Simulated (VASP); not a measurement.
# Boron phosphide: the part of the hybrid-functional gap opening lost by screening the long-range exchange

Zinc-blende boron phosphide is a covalent semiconductor with an indirect gap. A hybrid functional opens the gap found with PBE, but a global hybrid and the screened hybrid HSE06 open it by different amounts. Anyone who uses such a gap for a device model needs to know how much of the opening is lost when the long-range exchange is screened away.

## The law

In generalised Kohn–Sham theory the gap is close to linear in the share $\alpha$ of exact exchange. HSE divides the Coulomb interaction,

$$\frac1r=\frac{\operatorname{erfc}(\omega r)}{r}+\frac{\operatorname{erf}(\omega r)}{r},$$

and keeps exact exchange only for the first part. For $\omega r\ll1$ the second part tends to the constant $c=2\omega/\sqrt\pi$. The exchange operator of a constant interaction is $-c\,(e^2/4\pi\varepsilon_0)\,\rho(\mathbf r,\mathbf r')$, where $\rho$ is the density matrix for one spin. Since $\rho$ projects onto the filled states, every filled level is lowered by $c\,e^2/4\pi\varepsilon_0$ and empty levels stay where they are. Leaving this part out therefore costs the gap

$$L^{\max}=\alpha\,\frac{e^2}{4\pi\varepsilon_0}\,\frac{2\omega}{\sqrt\pi}.$$

This is an upper limit for fixed orbitals. If the exchange sum ran over all states, filled and empty, it would lower any level by exactly the constant. Each term of the sum lowers the level or leaves it alone, because $\operatorname{erf}(\omega r)/r$ has a positive Fourier transform. The filled states alone thus lower the valence edge by at most the constant, and they cannot raise the conduction edge.

HSE puts a semilocal long-range exchange in place of the exact one. It shifts both edges nearly alike and is neglected here.

The finite reach of the exchange hole reduces the loss. For a Gaussian hole with standard deviation $\sigma$ along each axis, the mean of $\operatorname{erf}(\omega r)/r$ is the constant times

$$q=\frac{1}{\sqrt{1+2\omega^2\sigma^2}}.$$

## The numbers for BP

Starting structures of one or more of the runs came from the Crystallography Open Database.

| quantity | symbol | value | unit | origin |
| --- | --- | --- | --- | --- |
| k-point mesh of the calculation | $\mathbf{k}$ | 6×6×6 | – | setting of the run |
| k-point mesh of the PBE run | $\mathbf{k}_0$ | 8×8×8 | – | setting of the run |
| band edges (indirect gap): valence top, conduction bottom (fractional k) | $\mathbf{k}_v, \mathbf{k}_c$ | (0, 0, 0), (0.389, 0, 0.389) | – | computed [1] |
| PBE gap | $E_g(0)$ | 1.248 | eV | computed [1] |
| share of exact exchange in the global hybrid | $\alpha_g$ | 0.25 | – | setting of the run |
| gap of that global hybrid | $E_g(\alpha_g)$ | 2.677 | eV | computed [2] |
| share of short-range exact exchange in HSE | $\alpha$ | 0.25 | – | setting of the run |
| range parameter of HSE06 | $\omega_6$ | 0.2 | 1/Å | setting of the run |
| computed HSE06 gap, used from here on to size the hole | $E_g^{HSE06}$ | 1.996 | eV | computed [3] |
| electronic dielectric constant, mean (field response) | $\varepsilon_\infty$ | 9.206 | – | computed [4] |
| functional and k mesh of the field response | $\mathbf{k}_\varepsilon$ | LDA, 16×16×16 | – | setting of the run |

[1] Computed: VASP 6.6.1, plane waves and PAW, Kohn-Sham DFT, PBE.

[2] Computed: VASP 6.6.1, plane waves and PAW, Kohn-Sham DFT, PBE0.

[3] Computed: VASP 6.6.1, plane waves and PAW, Kohn-Sham DFT, HSE06.

[4] Computed: VASP 6.6.1, plane waves and PAW, Kohn-Sham DFT, LDA.

Constants: $e^2/4\pi\varepsilon_0$ = 14.4 eV Å; $a_B$ = 0.52918 Å.

The slope of the gap with the share of exact exchange follows from the PBE and global-hybrid gaps:

$$\frac{dE_g}{d\alpha}=\frac{(2.677-1.248)\ \text{eV}}{0.25}=5.716\ \text{eV}.$$

At HSE's share the global hybrid has the gap

$$E_g^{\text{glob}}=1.248\ \text{eV}+0.25\times5.716\ \text{eV}=2.677\ \text{eV}.$$

This only returns the computed value, because the two shares are equal. The loss found below therefore does not depend on the assumed linearity.

The largest loss is

$$L_6^{\max}=0.25\times14.4\ \text{eV Å}\times\frac{2\times0.2\ \text{Å}^{-1}}{\sqrt\pi}=0.8124\ \text{eV},$$

which leaves

$$E_g^{06}=2.677\ \text{eV}-0.8124\ \text{eV}=1.865\ \text{eV}.$$

To size the hole, we now use the computed HSE06 gap. The share of the largest loss that occurs is

$$q=\frac{(2.677-1.996)\ \text{eV}}{0.8124\ \text{eV}}=0.838,$$

and solving the Gaussian formula for the width gives

$$\sigma=\frac{1}{0.2\ \text{Å}^{-1}}\sqrt{\frac{1/0.838^2-1}{2}}=2.3\ \text{Å}.$$

This width is fitted to the HSE06 gap and does not predict it. Its size, of the order of a bond length, is reasonable for a covalent crystal. It is an effective range for both edges: any lowering of the conduction edge by the long-range exchange also reduces $q$ and so makes $\sigma$ larger.

The dielectric constant offers another view of the screening. A global hybrid with the share $1/\varepsilon_\infty$, which gives exchange the screened strength at long range, would have the gap

$$E_g^{1/\varepsilon}=1.248\ \text{eV}+\frac{5.716\ \text{eV}}{9.206}=1.869\ \text{eV}.$$

This step does rely on linearity. Its closeness to $E_g^{06}$ is accidental, since $\varepsilon_\infty$ does not enter $L_6^{\max}$.

| quantity | estimate | reference | unit | estimate less reference |
| --- | --- | --- | --- | --- |
| HSE06 gap with the largest loss, against the HSE06 calculation | 1.865 | 1.996 (a) | eV | −0.13 (−6.6 %) |

(a) Full calculation, as in [3].

## What the comparison shows

The global hybrid opens the PBE gap by 1.429 eV, and HSE06 gives up 0.681 eV of this, a little under half. The constant alone puts the loss at somewhat more than half.

The reference is a fuller calculation, not a measurement. The estimated gap is 0.13 eV too low. The percentage error of the gap flatters the model, because most of the estimate is the global-hybrid gap put in at the start; the loss itself is overestimated by about a fifth.

The finite range of the exchange has the right sign to explain this, as the argument for the upper limit shows. A hole about as wide as a bond length also gives the right size. The neglected semilocal term and the k-point error of the global hybrid may contribute, with signs not settled here.

The constant is a good guide only while $\omega\sigma$ is small. Here it is about 0.5, so the correction is already visible. At larger $\omega$ the loss grows more slowly than $\omega$ and finally levels off. Spin–orbit coupling, zero-point motion and excitons are absent from these gaps and would matter in a comparison with experiment.

## The limiting input

$L^{\max}$ is proportional to $\alpha$ and to $\omega$, both of which are exact settings. The accuracy is limited by the global-hybrid gap, because unscreened exchange converges slowly with the k mesh and depends on how the Coulomb singularity is treated. An error in this gap passes in full into $E_g^{06}$ and into the loss read from the two hybrids.

The width is much more sensitive. Differentiating the Gaussian formula gives

$$\frac{d\ln\sigma}{d\ln q}=-\frac{1}{1-q^2},$$

which is roughly $-3$ here. An error of 0.05 eV in the global-hybrid gap, taken as a plausible rough size, changes $q$ by about 0.06 and $\sigma$ by about a quarter.

The position of the conduction edge adds no such error. The full calculations place the band edges at the same k points with PBE and with both hybrids, so the opening and the loss compare like with like.

Measured cost of this study's runs, whether or not they are used above (VASP, BP, 2 atoms, cutoff 370 eV), all on 8 MPI ranks of Intel Xeon Platinum 8259CL at 2.50GHz (Skylake/Cascade Lake), shared host:

| run | level | k-mesh | wall time |
| --- | --- | --- | --- |
| relaxation of atoms | LDA | 8×8×8 | 1.8 s |
| SCF and bands | PBE | 8×8×8 | 3 s |
| SCF and bands | HSE06 | 6×6×6 | 51 s |
| dielectric response | LDA | 16×16×16 | 38 s |
| SCF and bands | PBE0 | 6×6×6 | 43 s |
